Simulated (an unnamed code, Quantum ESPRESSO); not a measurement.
# LiPb (Pm-3m): faulty phonon inputs, part 2 of 2

Wanted: the program's answer to mistakes in the inputs for LiPb (Pm-3m).

Quantum ESPRESSO 7.5; DFT LDA, scalar-relativistic, plane waves, PseudoDojo norm-conserving pseudopotentials.

So far. Step 3 (Linear response on the mesh): The acoustic modes at Γ come out as far as 0.6 cm⁻¹ from zero, where they should vanish, a small numerical error.

The database entry behind the starting cell is an old determination (1941), so it need not match the best structure at ambient conditions.

### Step 5. Linear response at Γ: an atom off its rest

The response is run on the faulty ground state of the step before.

Contents of ph.in:

```
phonons
 &inputph
    prefix='x',
    outdir='./tmp',
    fildyn='b.dyn',
    tr2_ph=1.0d-18,
    alpha_mix(1)=0.4,
    nmix_ph=8,
    niter_ph=50,
 /
0.000000000000 0.000000000000 0.000000000000
```

Started as:

```sh
$ OMP_NUM_THREADS=1 mpirun -n 4 ph.x -nk 4 -in ph.in > ph.out
```

Output:

```text
[banners, grids, parts of the stress and lines that vanish by symmetry left out]
[banner, memory and clock lines left out]
Program PHONON v.7.5

[...]
Exchange-correlation= PW
                           (   1   4   0   0   0   0   0)
[...]
kinetic-energy cut-off    =      74.0000  Ry
     charge density cut-off    =     296.0000  Ry
     convergence threshold     =      1.0E-18
[...]
Exchange-correlation= PW
                           (   1   4   0   0   0   0   0)
[...]
q = (   0.0000000   0.0000000   0.0000000 )
      3 Sym.Ops. (with q -> -q+G )
     G cutoff =  319.4893  (  23847 G-vectors)     FFT grid: ( 36, 36, 36)
     number of k points=   312  Marzari-Vanderbilt smearing, width (Ry)=  0.0200
[...]
Mode symmetry, C_s (m)     point group:
[...]
Representation #   1 mode #   1
[...]
End of self-consistent calculation
     Convergence has been achieved
     Representation #   2 mode #   2
[...]
End of self-consistent calculation
     Convergence has been achieved
     Representation #   3 mode #   3
[...]
iter #   5   av.it.:  11.3
      thresh= 2.072E-06 alpha_mix =  0.400 |ddv_scf|^2 =  3.942E-12
```

The run was cut off at its time limit.

The fault: an atom off its rest.

Away from a minimum forces act and symmetry drops; the atoms have to be relaxed first.

### Step 6. Ground state: a ground state far from converged

A fault is put into the input on purpose.

Contents of scf.in:

```
 &control
    calculation='scf',
    prefix='x',
    outdir='./tmp',
    pseudo_dir='./pseudo',
    tprnfor=.true.,
    tstress=.true.,
 /
 &system
    ibrav=0,
    nat=2,
    ntyp=2,
    ecutwfc=74.0,
    occupations='smearing',
    smearing='mv',
    degauss=0.02,
 /
 &electrons
    conv_thr=0.001,
    mixing_beta=0.7,
    electron_maxstep=60,
 /
ATOMIC_SPECIES
 Li      6.9400  Li.upf
 Pb    207.2000  Pb.upf
CELL_PARAMETERS angstrom
     3.454325622    0.000000000    0.000000000
     0.000000000    3.454325622    0.000000000
     0.000000000    0.000000000    3.454325622
ATOMIC_POSITIONS crystal
 Li     0.500000000   0.500000000   0.500000000
 Pb     0.000000000   0.000000000   0.000000000
K_POINTS automatic
 10 10 10 0 0 0
```

Started as:

```sh
$ OMP_NUM_THREADS=1 mpirun -n 4 pw.x -nk 4 -in scf.in > scf.out
```

Output:

```text
[banners, grids, parts of the stress and lines that vanish by symmetry left out]
[banner, memory and clock lines left out]
Program PWSCF v.7.5

[...]
kinetic-energy cutoff     =      74.0000  Ry
     charge density cutoff     =     296.0000  Ry
     scf convergence threshold =      1.0E-03
[...]
Exchange-correlation= SLA  PW   NOGX NOGC
                           (   1   4   0   0   0   0   0)
[...]
48 Sym. Ops., with inversion, found
[...]
number of k points=    56  Marzari-Vanderbilt smearing, width (Ry)=  0.0200
[...]
End of self-consistent calculation
[...]
the Fermi energy is     9.0684 ev
!    total energy              =    -154.80459045 Ry
[...]
convergence has been achieved in   3 iterations
[...]
atom    1 type  1   force =     0.00000000    0.00000000    0.00000000
     atom    2 type  2   force =     0.00000000    0.00000000    0.00000000
     Total force =     0.000000     Total SCF correction =     0.000000
[...]
total   stress  (Ry/bohr**3)                   (kbar)     P=        3.68
[...]
XML data file, charge density, pseudopotentials, collected wavefunctions
```

The program raised no error, yet the settings are not those of a careful run.

The fault: a ground state far from converged; the pressure is 0.3680 GPa against -0.01200 GPa in the sound run.

Errors of the wavefunctions pass into the response; the ground state has to be converged as tightly as in the sound run.

### Step 7. Linear response at Γ: a ground state far from converged

The response is run on the faulty ground state of the step before.

It starts from a fresh copy of the ground state of step 6.

ph.in is that of step 5.

Started as:

```sh
$ OMP_NUM_THREADS=1 mpirun -n 4 ph.x -nk 4 -in ph.in > ph.out
```

Output:

```text
[banners, grids, parts of the stress and lines that vanish by symmetry left out]
[banner, memory and clock lines left out]
Program PHONON v.7.5

     ./tmp/x.save/

     IMPORTANT: XC functional enforced from input :
     Exchange-correlation= PW
                           (   1   4   0   0   0   0   0)
     Any further DFT definition will be discarded
     Please, verify this is what you really want

     G-vector sticks info

     Reading collected, re-writing distributed wavefunctions in ./tmp/

     Number and degeneracy of irreps per q-point
       N         xq(1)         xq(2)         xq(3)   N irreps
       1   0.000000000   0.000000000   0.000000000       2
        3   3

     Calculation of q =    0.0000000   0.0000000   0.0000000

     phonons

     bravais-lattice index     =            0
     lattice parameter (alat)  =       6.5277  a.u.
     unit-cell volume          =     278.1547 (a.u.)^3
     number of atoms/cell      =            2
     number of atomic types    =            2
     kinetic-energy cut-off    =      74.0000  Ry
     charge density cut-off    =     296.0000  Ry
     convergence threshold     =      1.0E-18
     beta                      =       0.4000
     number of iterations used =            8
     Exchange-correlation= PW
                           (   1   4   0   0   0   0   0)

     celldm(1)=    6.52773  celldm(2)=    0.00000  celldm(3)=    0.00000
     celldm(4)=    0.00000  celldm(5)=    0.00000  celldm(6)=    0.00000

     crystal axes: (cart. coord. in units of alat)
               a(1) = (  1.0000  0.0000  0.0000 )
               a(2) = (  0.0000  1.0000  0.0000 )
               a(3) = (  0.0000  0.0000  1.0000 )

     reciprocal axes: (cart. coord. in units 2 pi/alat)
               b(1) = (  1.0000  0.0000  0.0000 )
               b(2) = (  0.0000  1.0000  0.0000 )
               b(3) = (  0.0000  0.0000  1.0000 )

     Atoms inside the unit cell:

     Cartesian axes

     site n.  atom      mass           positions (alat units)
        1  Li      6.9400   tau(    1) = (    0.50000    0.50000    0.50000  )
        2  Pb    207.2000   tau(    2) = (    0.00000    0.00000    0.00000  )

     Computing dynamical matrix for
                    q = (   0.0000000   0.0000000   0.0000000 )

     49 Sym.Ops. (with q -> -q+G )

     G cutoff =  319.4893  (  23847 G-vectors)     FFT grid: ( 36, 36, 36)

     number of k points=    56  Marzari-Vanderbilt smearing, width (Ry)=  0.0200
                       cart. coord. in units 2pi/alat
        k(    1) = (   0.0000000   0.0000000   0.0000000), wk =   0.0020000
        k(    2) = (   0.0000000   0.0000000   0.1000000), wk =   0.0120000
        k(    3) = (   0.0000000   0.0000000   0.2000000), wk =   0.0120000
        [... further k-points left out ...]

     PseudoPot. # 1 for Li read from file:
     ./pseudo/Li.upf
     Pseudo is Norm-conserving, Zval =  3.0
     Using radial grid of 1944 points,  4 beta functions with:
                l(1) =   0
                l(2) =   0
                l(3) =   1
                l(4) =   1

     PseudoPot. # 2 for Pb read from file:
     ./pseudo/Pb.upf
     Pseudo is Norm-conserving + core correction, Zval = 14.0
     Using radial grid of 1638 points,  6 beta functions with:
                l(1) =   0
                l(2) =   0
                l(3) =   1
                l(4) =   1
                l(5) =   2
                l(6) =   2

     Mode symmetry, O_h (m-3m)  point group:

     Atomic displacements:
     There are    2 irreducible representations

     Representation     1      3 modes -  To be done

     Representation     2      3 modes -  To be done

     Alpha used in Ewald sum =   2.8000

     Representation #   1 modes #   1   2   3

     Self-consistent Calculation
      iter #   1   av.it.:   8.0
      thresh= 1.000E-02 alpha_mix =  0.400 |ddv_scf|^2 =  3.852E-06
      iter #   2   av.it.:  11.9
      thresh= 1.963E-04 alpha_mix =  0.400 |ddv_scf|^2 =  3.009E-08
      iter #   3   av.it.:  11.9
      thresh= 1.735E-05 alpha_mix =  0.400 |ddv_scf|^2 =  3.033E-09
      iter #   4   av.it.:  11.9
      thresh= 5.507E-06 alpha_mix =  0.400 |ddv_scf|^2 =  4.748E-11
      iter #   5   av.it.:  11.9
      thresh= 6.891E-07 alpha_mix =  0.400 |ddv_scf|^2 =  4.022E-13
      iter #   6   av.it.:  11.5
      thresh= 6.342E-08 alpha_mix =  0.400 |ddv_scf|^2 =  8.501E-14
      iter #   7   av.it.:  12.1
      thresh= 2.916E-08 alpha_mix =  0.400 |ddv_scf|^2 =  2.784E-16
      iter #   8   av.it.:  12.4
      thresh= 1.669E-09 alpha_mix =  0.400 |ddv_scf|^2 =  6.740E-18
      iter #   9   av.it.:  12.3
      thresh= 2.596E-10 alpha_mix =  0.400 |ddv_scf|^2 =  1.537E-19

     End of self-consistent calculation

     Convergence has been achieved

     Representation #   2 modes #   4   5   6

     Self-consistent Calculation
      iter #   1   av.it.:   4.7
      thresh= 1.000E-02 alpha_mix =  0.400 |ddv_scf|^2 =  1.329E-07
      iter #   2   av.it.:  10.9
      thresh= 3.646E-05 alpha_mix =  0.400 |ddv_scf|^2 =  2.620E-08
      iter #   3   av.it.:  10.8
      thresh= 1.619E-05 alpha_mix =  0.400 |ddv_scf|^2 =  1.131E-09
      iter #   4   av.it.:  11.2
      thresh= 3.364E-06 alpha_mix =  0.400 |ddv_scf|^2 =  3.889E-11
      iter #   5   av.it.:  12.1
      thresh= 6.236E-07 alpha_mix =  0.400 |ddv_scf|^2 =  1.698E-13
      iter #   6   av.it.:  11.2
      thresh= 4.121E-08 alpha_mix =  0.400 |ddv_scf|^2 =  3.393E-14
      iter #   7   av.it.:  12.0
      thresh= 1.842E-08 alpha_mix =  0.400 |ddv_scf|^2 =  1.741E-16
      iter #   8   av.it.:  12.1
      thresh= 1.319E-09 alpha_mix =  0.400 |ddv_scf|^2 =  4.380E-19

     End of self-consistent calculation

     Convergence has been achieved

     Number of q in the star =    1
     List of q in the star:
          1   0.000000000   0.000000000   0.000000000

     Diagonalizing the dynamical matrix

     q = (    0.000000000   0.000000000   0.000000000 )

 **************************************************************************
     freq (    1) =      -1.054513 [THz] =     -35.174772 [cm-1]
     freq (    2) =      -1.054513 [THz] =     -35.174772 [cm-1]
     freq (    3) =      -1.054513 [THz] =     -35.174772 [cm-1]
     freq (    4) =       4.759811 [THz] =     158.770217 [cm-1]
     freq (    5) =       4.759811 [THz] =     158.770217 [cm-1]
     freq (    6) =       4.759811 [THz] =     158.770217 [cm-1]
 **************************************************************************

     Mode symmetry, O_h (m-3m)  point group:

     freq (   1-   3) =        -35.2  [cm-1]   --> T_1u G_15  G_4- I
     freq (   4-   6) =        158.8  [cm-1]   --> T_1u G_15  G_4- I
```

The run ended normally, but on settings that are not sound.

The fault: a ground state far from converged; the modes run from -35 to 159 cm⁻¹, where the sound run has -1 to 259 cm⁻¹.

Errors of the wavefunctions pass into the response; the ground state has to be converged as tightly as in the sound run.

### Step 8. Outcome

| Quantity | Value |
| --- | --- |
| An atom off its rest (pw.x) | ran to the end; the pressure is 0.1603 GPa against -0.01200 GPa in the sound run |
| An atom off its rest (ph.x) | cut off at the time limit |
| A ground state far from converged (pw.x) | ran to the end; the pressure is 0.3680 GPa against -0.01200 GPa in the sound run |
| A ground state far from converged (ph.x) | ran to the end; the modes run from -35 to 159 cm⁻¹, where the sound run has -1 to 259 cm⁻¹ |

In words: It runs on without an error for a ground state far from converged; there the results, not the exit status, have to be read. With an atom off its rest the run met its time limit without a result.

[Host names and launcher messages were left out of these logs when they were recorded.]

[Logs are printed without paths, hosts, clocks, repeated set-up lines and the standing remarks that a program may print on its own settings, such as how far it seeks lower states.]

[Hosts, paths, dates, database ids (printed as entryN), source tags and the programs' standing remarks are cut or masked in the printed files.]
